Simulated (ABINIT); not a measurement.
# Te2W (P6_3/mmc): G0W0 in ABINIT against the screening cutoff in the self-energy

Wanted: the cheapest screening cutoff in the self-energy that holds the gap of Te2W (P6_3/mmc).

Main program and level: ABINIT 10.8.3; PBEsol and many-body steps on it, plane waves.

### Step 1. The structure

It takes space group P6_3/mmc (No. 194, hexagonal). Conventional cell: a = 3.562 Å, b = 3.562 Å, c = 14.847 Å, α = 90.00°, β = 90.00°, γ = 120.00°. Te has 3 W at 2.73 Å nearest. W has 6 Te at 2.73 Å nearest. Farther neighbours and most contacts between anions are not listed.

The cell and positions are those that the Materials Project relaxed with its own functionals (PBE, PBE+U or r2SCAN), kept fixed. Spin-orbit coupling is left out unless a step names it.

### Step 2. Screening, 3×3×1 mesh, 416 bands, screening to 176.9 eV

This step: ABINIT 10.8.3; RPA screening on PBEsol, plane waves, norm-conserving pseudopotentials.

The RPA dielectric matrix is built and inverted for each q.

Input file run.abi:

```
acell 3*1.0 Angstrom
rprim 
  3.561546647824 -0.000000000006 0.000000000000
  -1.780773323907 3.084389873782 0.000000000000
  0.000000000000 0.000000000000 14.847225700000
ntypat 2
znucl 52 74
natom 6
typat 1 1 1 1 2 2
xred 
  0.333333333333 0.666666666667 0.870815100000
  0.666666666667 0.333333333333 0.129184900000
  0.666666666667 0.333333333333 0.370815100000
  0.333333333333 0.666666666667 0.629184900000
  0.333333333333 0.666666666667 0.250000000000
  0.666666666667 0.333333333333 0.750000000000
pp_dirpath "pseudos"
pseudos "Te.upf, W.upf"
ecut 34
ngkpt 3 3 1
nshiftk 1
shiftk 0 0 0
kptopt 1
chksymbreak 0
istwfk *1
occopt 1
irdwfk 1
optdriver 3
nband 416
ecuteps 6.5
inclvkb 2
awtr 1
symchi 1
indata_prefix "in"
outdata_prefix "out"
tmpdata_prefix "tmp"
```

On the command line:

```console
$ OMP_NUM_THREADS=1 mpirun -n 4 abinit run.abi > log
```

The log of the run:

```text
.Version 10.8.3 of ABINIT. v10.8.2 released Aug 2026.

 Symmetries : space group P6_3/m m c (#194); Bravais hP (primitive hexag.)
[... echo of the input left out ...]
== DATASET  1 ==================================================================
-   mpi_nproc: 4, omp_nthreads: 1 (-1 if OMP is not activated)

--- !DatasetInfo
iteration_state: {dtset: 1, }
dimensions: {natom: 6, nkpt: 3, mband: 416, nsppol: 1, nspinor: 1, nspden: 1, mpw: 10443, }
cutoff_energies: {ecut:  34.0, pawecutdg:  -1.0, }
electrons: {nelect:   9.20000000E+01, charge:   0.00000000E+00, occopt:   1.00000000E+00, tsmear:   1.00000000E-02, }

 SCREENING: Calculation of the susceptibility and dielectric matrices

 Based on a program developped by R.W. Godby, V. Olevano, G. Onida, and L. Reining.
 Incorporated in ABINIT by V. Olevano, G.-M. Rignanese, and M. Torrent.
.Using double precision arithmetic ; gwpc =  8

[... cell and pseudopotentials left out ...]
--------------------------------------------------------------------------------

 ==== K-mesh for the wavefunctions ====
 Number of points in the irreducible wedge :     3
[... list of points left out ...]
 Together with 24 symmetry operations and time-reversal symmetry
 yields     9 points in the full Brillouin Zone.

 ==== Q-mesh for the screening function ====
 Number of points in the irreducible wedge :     3
[... list of points left out ...]
 Together with 24 symmetry operations and time-reversal symmetry
 yields     9 points in the full Brillouin Zone.

 setmesh: FFT mesh size selected  =    24x   24x  108
          total number of points  =        62208

 vcoul_init : cutoff-mode = AUXILIARY_FUNCTION
 q-points for optical limit:   1
     1)      0.000010    0.000020    0.000030

- screening: taking advantage of time-reversal symmetry
- Maximum band index for partially occupied states nbvw = 46
- Remaining bands to be divided among processors   nbcw = 370
- Number of bands treated by each node ~92

 Number of electrons calculated from density =   92.0000; Expected =   92.0000
 average of density, n =  0.083587
 r_s =    1.4188
 omega_plasma =   27.8885 [eV]

 calculating chi0 at frequencies [eV] :
  1    0.000000E+00    0.000000E+00
  2    0.000000E+00    2.788846E+01

--------------------------------------------------------------------------------
  q-point number  1        q = ( 0.000000, 0.000000, 0.000000) [r.l.u.]
--------------------------------------------------------------------------------
[... chi0 elements left out ...]
 For q-point:  0.000010 0.000020 0.000030
  dielectric constant =  27.5331
  dielectric constant without local fields =  32.0824

  Average fulfillment of the sum rule on Im[epsilon] for q-point    1 :    104.51  [%]
[... wings left out ...]
  q-point number  2        q = ( 0.333333, 0.000000, 0.000000) [r.l.u.]
--------------------------------------------------------------------------------
[... chi0 elements left out ...]
  Average fulfillment of the sum rule on Im[epsilon] for q-point    2 :     98.80  [%]

 [... 1 further q-points ...]
```

Run time: 5.5 min. Hardware: 4 MPI ranks of Arm Neoverse V1, shared host; peak memory 2.8 GiB; 22 min of CPU time.

This step gave:

```yaml
eps_infinity_with_local_fields_on_this_mesh_along_the_program_s_q_direction: 27.53
the_same_without_local_fields: 32.08
plasma_frequency: 27.89 eV
plane_waves_in_the_screening_matrix: 849
```

Local fields lower ε∞ by 14 %. On a Γ-centred mesh this coarse the value itself is usually too large, while a short band sum pulls it down.

### Step 3. 0.7 Ha

This step: G0W0 on PBEsol, plane waves, norm-conserving pseudopotentials.

run.abi, as its differences from that of step 2:

```diff
@@ -27,8 +27,17 @@
 irdwfk 1
-optdriver 3
+optdriver 4
 nband 416
-ecuteps 6.5
-inclvkb 2
-awtr 1
-symchi 1
+gwcalctyp 0
+ecutsigx 34
+symsigma 1
+nkptgw 2
+kptgw 
+  0.3333333333 0.3333333333 0.0000000000
+  0.0000000000 0.0000000000 0.0000000000
+bdgw 
+  45 48
+  45 48
+ecuteps 0.7
+irdscr 1
+ppmodel 1
 indata_prefix "in"
```

The log of the run:

```text
.Version 10.8.3 of ABINIT. v10.8.2 released Aug 2026.

 Symmetries : space group P6_3/m m c (#194); Bravais hP (primitive hexag.)
[... echo of the input left out ...]
== DATASET  1 ==================================================================
-   mpi_nproc: 4, omp_nthreads: 1 (-1 if OMP is not activated)

--- !DatasetInfo
iteration_state: {dtset: 1, }
dimensions: {natom: 6, nkpt: 3, mband: 416, nsppol: 1, nspinor: 1, nspden: 1, mpw: 10443, }
cutoff_energies: {ecut:  34.0, pawecutdg:  -1.0, }
electrons: {nelect:   9.20000000E+01, charge:   0.00000000E+00, occopt:   1.00000000E+00, tsmear:   1.00000000E-02, }

 SIGMA: Calculation of the GW corrections

 Based on a program developped by R.W. Godby, V. Olevano, G. Onida, and L. Reining.
 Incorporated in ABINIT by V. Olevano, G.-M. Rignanese, and M. Torrent.
.Using double precision arithmetic ; gwpc =  8

[... cell and pseudopotentials left out ...]
--------------------------------------------------------------------------------

 ==== K-mesh for the wavefunctions ====
 Number of points in the irreducible wedge :     3
[... list of points left out ...]
 Together with 24 symmetry operations and time-reversal symmetry
 yields     9 points in the full Brillouin Zone.

 ==== Q-mesh for screening function ====
 Number of points in the irreducible wedge :     3
[... list of points left out ...]
 Together with 24 symmetry operations and time-reversal symmetry
 yields     9 points in the full Brillouin Zone.

 vcoul_init : cutoff-mode = AUXILIARY_FUNCTION
 q-points for optical limit:   1
     1)      0.000010    0.000020    0.000030
 setmesh: FFT mesh size selected  =    32x   32x  150
          total number of points  =       153600

 Number of electrons calculated from density =   92.0000; Expected =   92.0000
 average of density, n =  0.083587
 r_s =    1.4188
 omega_plasma =   27.8885 [eV]

 === KS Band Gaps ===
  >>>> For spin  1
   Minimum direct gap =   0.9397 [eV], located at k-point      :   0.3333  0.3333  0.0000
   Fundamental gap    =   0.9397 [eV], Top of valence bands at :   0.3333  0.3333  0.0000
                                       Bottom of conduction at :   0.3333  0.3333  0.0000
 SIGMA fundamental parameters:
 PLASMON POLE MODEL  1
 number of plane-waves for SigmaX                10399
 number of plane-waves for SigmaC and W             41
 number of plane-waves for wavefunctions         10399
 number of bands                                   416
 number of independent spin polarizations            1
 number of spinorial components                      1
 number of k-points in IBZ                           3
 number of q-points in IBZ                           3
 number of symmetry operations                      24
 number of k-points in BZ                            9
 number of q-points in BZ                            9
 number of frequencies for dSigma/dE                 9
 frequency step for dSigma/dE [eV]                0.25
 number of omega for Sigma on real axis              0
 max omega for Sigma on real axis  [eV]           0.00
 zcut for avoiding poles [eV]                     0.10

 EPSILON^-1 parameters (SCR file):
 dimension of the eps^-1 matrix on file            849
 dimension of the eps^-1 matrix used                41
 number of plane-waves for wavefunctions         10399
 number of bands                                   416
 number of q-points in IBZ                           3
 number of frequencies                               2
 number of real frequencies                          1
 number of imag frequencies                          1

 matrix elements of self-energy operator (all in [eV])

 Perturbative Calculation

--- !SelfEnergy_ee
iteration_state: {dtset: 1, }
kpoint     : [   0.333,    0.333,    0.000, ]
spin       : 1
KS_gap     :    0.940
QP_gap     :    1.541
Delta_QP_KS:    0.601
data: !SigmaeeData |
     Band     E0 <VxcDFT>   SigX SigC(E0)      Z dSigC/dE  Sig(E)    E-E0       E
       45   7.168 -14.377 -15.386   1.513   0.801  -0.249 -13.973   0.403   7.571
       46   7.323 -14.879 -15.848   1.523   0.801  -0.249 -14.436   0.443   7.766
       47   8.263 -15.555 -10.612  -3.632   0.796  -0.257 -14.511   1.044   9.306
       48   8.263 -15.555 -10.612  -3.632   0.796  -0.257 -14.511   1.044   9.306

--- !SelfEnergy_ee
iteration_state: {dtset: 1, }
kpoint     : [   0.000,    0.000,    0.000, ]
spin       : 1
KS_gap     :    3.023
QP_gap     :    2.900
Delta_QP_KS:   -0.124
data: !SigmaeeData |
     Band     E0 <VxcDFT>   SigX SigC(E0)      Z dSigC/dE  Sig(E)    E-E0       E
       45   6.478 -13.801 -14.633   1.287   0.799  -0.252 -13.438   0.363   6.841
       46   7.254 -15.013 -15.556   1.127   0.800  -0.249 -14.546   0.468   7.721
       47  10.277 -13.982 -10.386  -3.172   0.812  -0.232 -13.638   0.344  10.621
       48  10.277 -13.982 -10.386  -3.172   0.812  -0.232 -13.638   0.344  10.621

== END DATASET(S) ==============================================================
================================================================================

 -outvars: echo values of variables after computation  --------
           etotal      0.0000000000E+00
            nband         416
             nkpt           3
          spgroup         194
 [... the other variables as echoed above ...]

 Calculation completed.
```

The job ended after 9.2 s (4 MPI ranks; peak memory 1.1 GiB; 36 s of CPU time).

Numbers from this step:

```yaml
g0w0_gap_on_the_points_computed: 1.540 eV
starting_gap_on_the_mesh: 0.9396 eV
k_of_the_valence_top: 0.3333, 0.3333, 0
k_of_the_conduction_bottom: 0.3333, 0.3333, 0
z_at_the_valence_top: 0.801
z_at_the_conduction_bottom: 0.796
least_direct_g0w0_gap_on_the_computed_points: 1.540 eV
```

### Step 4. 1.3 Ha

run.abi, as its differences from that of step 3:

```diff
@@ -39,3 +39,3 @@
   45 48
-ecuteps 0.7
+ecuteps 1.3
 irdscr 1
```

The log of the run:

```text
.Version 10.8.3 of ABINIT. v10.8.2 released Aug 2026.

 Symmetries : space group P6_3/m m c (#194); Bravais hP (primitive hexag.)
[... echo of the input left out ...]
== DATASET  1 ==================================================================
-   mpi_nproc: 4, omp_nthreads: 1 (-1 if OMP is not activated)

--- !DatasetInfo
iteration_state: {dtset: 1, }
dimensions: {natom: 6, nkpt: 3, mband: 416, nsppol: 1, nspinor: 1, nspden: 1, mpw: 10443, }
cutoff_energies: {ecut:  34.0, pawecutdg:  -1.0, }
electrons: {nelect:   9.20000000E+01, charge:   0.00000000E+00, occopt:   1.00000000E+00, tsmear:   1.00000000E-02, }

 SIGMA: Calculation of the GW corrections

 Based on a program developped by R.W. Godby, V. Olevano, G. Onida, and L. Reining.
 Incorporated in ABINIT by V. Olevano, G.-M. Rignanese, and M. Torrent.
.Using double precision arithmetic ; gwpc =  8

[... cell and pseudopotentials left out ...]
--------------------------------------------------------------------------------

 ==== K-mesh for the wavefunctions ====
 Number of points in the irreducible wedge :     3
[... list of points left out ...]
 Together with 24 symmetry operations and time-reversal symmetry
 yields     9 points in the full Brillouin Zone.

 ==== Q-mesh for screening function ====
 Number of points in the irreducible wedge :     3
[... list of points left out ...]
 Together with 24 symmetry operations and time-reversal symmetry
 yields     9 points in the full Brillouin Zone.

 vcoul_init : cutoff-mode = AUXILIARY_FUNCTION
 q-points for optical limit:   1
     1)      0.000010    0.000020    0.000030
 setmesh: FFT mesh size selected  =    32x   32x  150
          total number of points  =       153600

 Number of electrons calculated from density =   92.0000; Expected =   92.0000
[...]
number of omega for Sigma on real axis              0
 max omega for Sigma on real axis  [eV]           0.00
 zcut for avoiding poles [eV]                     0.10

 EPSILON^-1 parameters (SCR file):
 dimension of the eps^-1 matrix on file            849
 dimension of the eps^-1 matrix used                81
 number of plane-waves for wavefunctions         10399
 number of bands                                   416
 number of q-points in IBZ                           3
 number of frequencies                               2
 number of real frequencies                          1
 number of imag frequencies                          1

 matrix elements of self-energy operator (all in [eV])

 Perturbative Calculation

--- !SelfEnergy_ee
iteration_state: {dtset: 1, }
kpoint     : [   0.333,    0.333,    0.000, ]
spin       : 1
KS_gap     :    0.940
QP_gap     :    1.489
Delta_QP_KS:    0.549
data: !SigmaeeData |
     Band     E0 <VxcDFT>   SigX SigC(E0)      Z dSigC/dE  Sig(E)    E-E0       E
       45   7.168 -14.377 -15.386   1.160   0.786  -0.272 -14.258   0.119   7.287
       46   7.323 -14.879 -15.848   1.166   0.786  -0.273 -14.724   0.155   7.477
       47   8.263 -15.555 -10.612  -4.043   0.782  -0.279 -14.851   0.704   8.966
[...]
--- !SelfEnergy_ee
iteration_state: {dtset: 1, }
kpoint     : [   0.000,    0.000,    0.000, ]
spin       : 1
KS_gap     :    3.023
QP_gap     :    2.913
Delta_QP_KS:   -0.110
data: !SigmaeeData |
     Band     E0 <VxcDFT>   SigX SigC(E0)      Z dSigC/dE  Sig(E)    E-E0       E
[...]
47  10.277 -13.982 -10.386  -3.471   0.800  -0.250 -13.882   0.100  10.377
       48  10.277 -13.982 -10.386  -3.471   0.800  -0.250 -13.882   0.100  10.377

== END DATASET(S) ==============================================================
================================================================================

 -outvars: echo values of variables after computation  --------
           etotal      0.0000000000E+00
            nband         416
             nkpt           3
          spgroup         194
 [... the other variables as echoed above ...]

 Calculation completed.
```

The job ended after 10 s (4 MPI ranks; peak memory 1.3 GiB).

Numbers from this step:

| Quantity | Value |
| --- | --- |
| G0W0 gap on the points computed | 1.489 eV |
| starting gap on the mesh | 0.9396 eV |
| k of the valence top | 0.3333, 0.3333, 0 |
| k of the conduction bottom | 0.3333, 0.3333, 0 |
| Z at the valence top | 0.786 |
| Z at the conduction bottom | 0.782 |
| least direct G0W0 gap on the computed points | 1.489 eV |

### Step 5. 2.3 Ha

The self-energy is evaluated for the states that the input lists, and the levels follow from it, in one-shot runs by the linearised quasiparticle equation.

run.abi, as its differences from that of step 4:

```diff
@@ -39,3 +39,3 @@
   45 48
-ecuteps 1.3
+ecuteps 2.3
 irdscr 1
```

The log of the run:

```text
.Version 10.8.3 of ABINIT. v10.8.2 released Aug 2026.

 Symmetries : space group P6_3/m m c (#194); Bravais hP (primitive hexag.)
[... echo of the input left out ...]
== DATASET  1 ==================================================================
-   mpi_nproc: 4, omp_nthreads: 1 (-1 if OMP is not activated)

--- !DatasetInfo
iteration_state: {dtset: 1, }
dimensions: {natom: 6, nkpt: 3, mband: 416, nsppol: 1, nspinor: 1, nspden: 1, mpw: 10443, }
cutoff_energies: {ecut:  34.0, pawecutdg:  -1.0, }
[...]
Band     E0 <VxcDFT>   SigX SigC(E0)      Z dSigC/dE  Sig(E)    E-E0       E
[...]
47  10.277 -13.982 -10.386  -3.657   0.794  -0.260 -14.031  -0.049  10.228
       48  10.277 -13.982 -10.386  -3.657   0.794  -0.260 -14.031  -0.049  10.228

== END DATASET(S) ==============================================================
================================================================================

 -outvars: echo values of variables after computation  --------
           etotal      0.0000000000E+00
            nband         416
             nkpt           3
          spgroup         194
 [... the other variables as echoed above ...]

 Calculation completed.
```

The job ended after 13 s (4 MPI ranks; peak memory 1.4 GiB; 51 s of CPU time).

This step gave:

- G0W0 gap on the points computed: 1.488 eV
- starting gap on the mesh: 0.9396 eV
- k of the valence top: 0.3333, 0.3333, 0
- k of the conduction bottom: 0.3333, 0.3333, 0
- least direct G0W0 gap on the computed points: 1.488 eV

The gap on the mesh goes from 0.94 eV to 1.49 eV, a correction of +0.55 eV.

### Step 6. 3.2 Ha

run.abi, as its differences from that of step 5:

```diff
@@ -39,3 +39,3 @@
   45 48
-ecuteps 2.3
+ecuteps 3.2
 irdscr 1
```

The log of the run:

```text
.Version 10.8.3 of ABINIT. v10.8.2 released Aug 2026.

 Symmetries : space group P6_3/m m c (#194); Bravais hP (primitive hexag.)
[... echo of the input left out ...]
== DATASET  1 ==================================================================
-   mpi_nproc: 4, omp_nthreads: 1 (-1 if OMP is not activated)

--- !DatasetInfo
iteration_state: {dtset: 1, }
dimensions: {natom: 6, nkpt: 3, mband: 416, nsppol: 1, nspinor: 1, nspden: 1, mpw: 10443, }
cutoff_energies: {ecut:  34.0, pawecutdg:  -1.0, }
[...]
Band     E0 <VxcDFT>   SigX SigC(E0)      Z dSigC/dE  Sig(E)    E-E0       E
[...]
47  10.277 -13.982 -10.386  -3.765   0.790  -0.266 -14.116  -0.134  10.143
       48  10.277 -13.982 -10.386  -3.765   0.790  -0.266 -14.116  -0.134  10.143

== END DATASET(S) ==============================================================
================================================================================

 -outvars: echo values of variables after computation  --------
           etotal      0.0000000000E+00
            nband         416
             nkpt           3
          spgroup         194
 [... the other variables as echoed above ...]

 Calculation completed.
```

It took 21 s on 4 MPI ranks; peak memory 1.4 GiB; 84 s of CPU time.

This step gave:

* G0W0 gap on the points computed: 1.486 eV
* starting gap on the mesh: 0.9396 eV
* k of the valence top: 0.3333, 0.3333, 0
* k of the conduction bottom: 0.3333, 0.3333, 0
* least direct G0W0 gap on the computed points: 1.486 eV

Against the run before, the gap moves by −0.002 eV.

(Part 1 of 2 ends here.)

[Paths, hosts, dates, memory and timing lines, banners, echoed tables and standing remarks are left out of the program output.]

[Logs are printed without paths, hosts, clocks, repeated set-up lines and the standing remarks that a program may print on its own settings, such as how far it seeks lower states.]

[Runs of the session that timed out or met a known fault of the program may be left out.]

[Hosts, paths, dates, database ids (printed as entryN), source tags and the programs' standing remarks are cut or masked in the printed files.]

[G0W0 gaps are taken among the corrected bands and points alone; a level outside them can change the order at an edge.]

[Where the unnamed code stands beside ABINIT at settings called matched, ABINIT's density can come from a denser mesh and the files from another edition; pairs whose starting gaps differed by over 0.03 eV were left out, so agreement reads better than it is.]
